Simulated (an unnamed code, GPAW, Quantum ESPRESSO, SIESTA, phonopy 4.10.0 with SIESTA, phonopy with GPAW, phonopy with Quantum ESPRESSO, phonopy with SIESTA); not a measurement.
# SnO (Romarchite): modes at Γ in several programs, part 2 of 2

Wanted: relaxed cell and Γ modes of SnO (Romarchite), from more than one program.

Quantum ESPRESSO 7.5; DFT LDA, plane waves, GBRV ultrasoft pseudopotentials (first level; the others are named where they enter).

So far, highest optical zone-centre mode (no LO-TO term) (cm⁻¹): step 5 (from forces to phonons, Quantum ESPRESSO LDA (own cell)) 476; step 8 (force constants by phonopy, GPAW LDA) 469.

## 11. Forces on displaced atoms, SIESTA LDA DZP

Contents of forces.py:

```python
import os
import numpy as np
from ase.io import read, write
from ase.units import Rydberg
from ase.calculators.siesta import Siesta
from ase.calculators.siesta.parameters import Species
from glob import glob

def calculator(label):
    return Siesta(label='siesta', directory=label, command='mpirun -n 4 siesta < PREFIX.fdf > PREFIX.out', xc='PW92', basis_set='DZP',
                  energy_shift=0.02 * Rydberg, mesh_cutoff=800 * Rydberg, spin='non-polarized', pseudo_path=os.path.abspath('pseudo'), symlink_pseudos=True,
                  species=[Species(symbol=e, basis_set='DZP', pseudopotential=e + '.psml') for e in ['Sn', 'O']],
                  fdf_arguments={'kgrid.MonkhorstPack': ['8 0 0 0.0', '0 8 0 0.0', '0 0 6 0.0'], 'SCF.DM.Tolerance': 1e-6, 'MaxSCFIterations': 200, 'SCF.MustConverge': True,
                                 'ElectronicTemperature': '0.1 eV', 'SCF.Mixer.Weight': 0.2, 'SCF.Mixer.History': 8, 'Diag.ParallelOverK': True,
                                 'Grid.CellSampling': ['0.5 0.5 0.0', '0.5 0.0 0.5', '0.0 0.5 0.5']})

forces = []
for name in sorted(glob('POSCAR-*')):
    atoms = read(name, format='vasp')
    atoms.calc = calculator(name.replace('POSCAR', 'disp'))
    forces.append(atoms.get_forces())
    print(name, 'energy', round(atoms.get_potential_energy(), 6), 'eV  largest force', round(float(abs(forces[-1]).max()), 5), 'eV/A', flush=True)
np.save('forces.npy', np.array(forces))
```

Contents of POSCAR:

```
Sn O 
 1.0000000000000000
     3.7664805999999995    0.0000000000000000    0.0000000000000000
     0.0000000000000000    3.7664805999999995    0.0000000000000000
     0.0000000000000000    0.0000000000000000    4.6368892999999991
 Sn  O  
   2   2
Direct
  0.5000000000000000  0.0000000000000000  0.2503329000000000
  0.0000000000000000  0.5000000000000000  0.7496671000000000
  0.0000000000000000  0.0000000000000000  0.0000000000000000
  0.5000000000000000  0.5000000000000000  0.0000000000000000
```

Contents of displace.py:

```python
import phonopy
from phonopy.interface.calculator import read_crystal_structure, write_supercells_with_displacements

cell, info = read_crystal_structure('POSCAR', interface_mode='vasp')
ph = phonopy.Phonopy(cell, supercell_matrix=[1, 1, 1], primitive_matrix='P')
ph.generate_displacements(distance=0.02)
write_supercells_with_displacements('vasp', ph.supercell, ph.supercells_with_displacements)
ph.save('phonopy_disp.yaml')
print(len(ph.supercells_with_displacements), 'displaced supercells of', len(ph.supercell), 'atoms')
```

The run is started by

```
$ python displace.py
$ python forces.py
```

Worked out from the results:

```yaml
net_force_left_over_by_displaced_cell: 1.80e-4, 3.70e-4, 2.10e-4, 2.10e-4 eV/Å
```

The largest force components lie between 0.12 and 0.22 eV/Å.

## 12. From forces to phonons, SIESTA LDA DZP

Contents of phonons.py:

```python
import numpy as np
import phonopy

ph = phonopy.load('phonopy_disp.yaml', produce_fc=False, is_nac=False)
f = np.load('forces.npy')
ph.forces = f - f.mean(axis=1, keepdims=True)
ph.produce_force_constants()
ph.symmetrize_force_constants()
ph.run_qpoints([[0, 0, 0]])
print('THz', np.round(ph.qpoints.frequencies[0], 3))
ph.set_irreps([0, 0, 0], degeneracy_tolerance=0.05)
ph.show_irreps()
```

The run is started by

```
$ python phonons.py
```

Worked out from the results:

```yaml
highest_optical_zone_centre_mode_no_lo_to_term: 484.4 cm⁻¹
lowest_optical_zone_centre_mode: 119.8 cm⁻¹
```

No LO-TO term; unit eigenvectors of the mass-weighted matrix. Modes at Γ, with each element's share of the kinetic energy:

```csv
mode,frequency (cm⁻¹),Sn %,O %
1,0.0,88,12
2,0.0,88,12
3,0.0,88,12
4,119.8,99,1
5,119.8,99,1
6,214.9,100,0
7,306.4,12,88
8,306.4,12,88
9,370.8,0,100
10,379.6,12,88
11,484.4,1,99
12,484.4,1,99
```

The highest optical mode goes from 476 cm⁻¹ in the first level to 484 cm⁻¹ in the same cell.

## 13. The two compared: Quantum ESPRESSO LDA GBRV ultrasoft 45 (own cell) and SIESTA LDA DZP

Modes are paired by rank here, not by symmetry.

Numbers from this step:

```yaml
root_mean_square_difference: 13.55 cm⁻¹
largest_difference: 25.48 cm⁻¹
```

Mode numbers are those of the first run; the acoustic modes at Γ are left out. Frequencies side by side, by row:

| q (reciprocal lattice) | mode | Quantum ESPRESSO LDA GBRV ultrasoft 45 (own cell) (cm⁻¹) | SIESTA LDA DZP (cm⁻¹) |
| --- | --- | --- | --- |
| 0 0 0 | 4 | 119 | 119.8 |
| 0 0 0 | 5 | 119 | 119.8 |
| 0 0 0 | 6 | 212.7 | 214.9 |
| 0 0 0 | 7 | 280.9 | 306.4 |
| 0 0 0 | 8 | 280.9 | 306.4 |
| 0 0 0 | 9 | 360.6 | 370.8 |
| 0 0 0 | 10 | 370.4 | 379.6 |
| 0 0 0 | 11 | 475.5 | 484.4 |
| 0 0 0 | 12 | 475.5 | 484.4 |

The largest difference on the solved modes is 25.5 cm⁻¹, 5.4 % of the first level's highest frequency, between 281 and 306 cm⁻¹ as paired by rank.

## 14. All levels side by side

Results are set side by side.

Optical modes at the zone centre, no LO-TO term. Levels:

```csv
level,volume (Å³/atom),highest (cm⁻¹),median (cm⁻¹),lowest optical (cm⁻¹),imaginary modes
Quantum ESPRESSO LDA GBRV ultrasoft 45 (own cell),16.45,475.5,280.9,119,0
GPAW LDA 650,16.45,469.4,269.6,117.2,0
SIESTA LDA DZP,16.45,484.4,306.4,119.8,0
```

The highest mode spans 469.4 to 484.4 cm⁻¹ over the rows.

## 15. Results

| Quantity | Value |
| --- | --- |
| space group after relaxation | P4/nmm |
| highest and lowest optical mode, Quantum ESPRESSO LDA GBRV ultrasoft 45 (own cell) | 476 and 119 cm⁻¹ |
| highest and lowest optical mode, GPAW LDA 650 | 469 and 117 cm⁻¹ |
| highest and lowest optical mode, SIESTA LDA DZP | 484 and 120 cm⁻¹ |
| highest optical zone-centre mode (no LO-TO term) (first level) | 475.5 cm⁻¹ |

What this shows: With Quantum ESPRESSO LDA the optical modes of SnO (Romarchite) at the zone centre run from 119 to 476 cm⁻¹, so it is stable at Γ. Without the LO-TO term the highest polar mode is the transverse one. In the first level's cell, GPAW LDA 650 misses Quantum ESPRESSO LDA GBRV ultrasoft 45 by 1.3 %, and SIESTA LDA DZP, the farthest, misses it by 2.8 % of its highest frequency (root mean square). GPAW LDA 650 and SIESTA LDA DZP stand 4.2 % apart by the same measure. Where modes are paired by rank, a crossing of modes can hide larger changes than these shares show. No row of the table has an imaginary mode at the zone centre; other wavevectors were not solved. No LO-TO term was added to the displaced-cell results, so polar modes near Γ lack their splitting. These are harmonic frequencies at zero temperature: anharmonic shifts and linewidths and thermal expansion are left out. The unnamed code's run uses PAW files made for PBE under another functional. The electrons are smeared by 0.1 eV in the forces, which acts like an electron temperature; in a metal or semimetal, modes can move by several per cent with it and with the k mesh.

[Host names and launcher messages were left out of these logs when they were recorded.]

[Logs are printed without paths, hosts, clocks, repeated set-up lines and the standing remarks that a program may print on its own settings, such as how far it seeks lower states.]

[Hosts, paths, dates, database ids (printed as entryN), source tags and the programs' standing remarks are cut or masked in the printed files.]
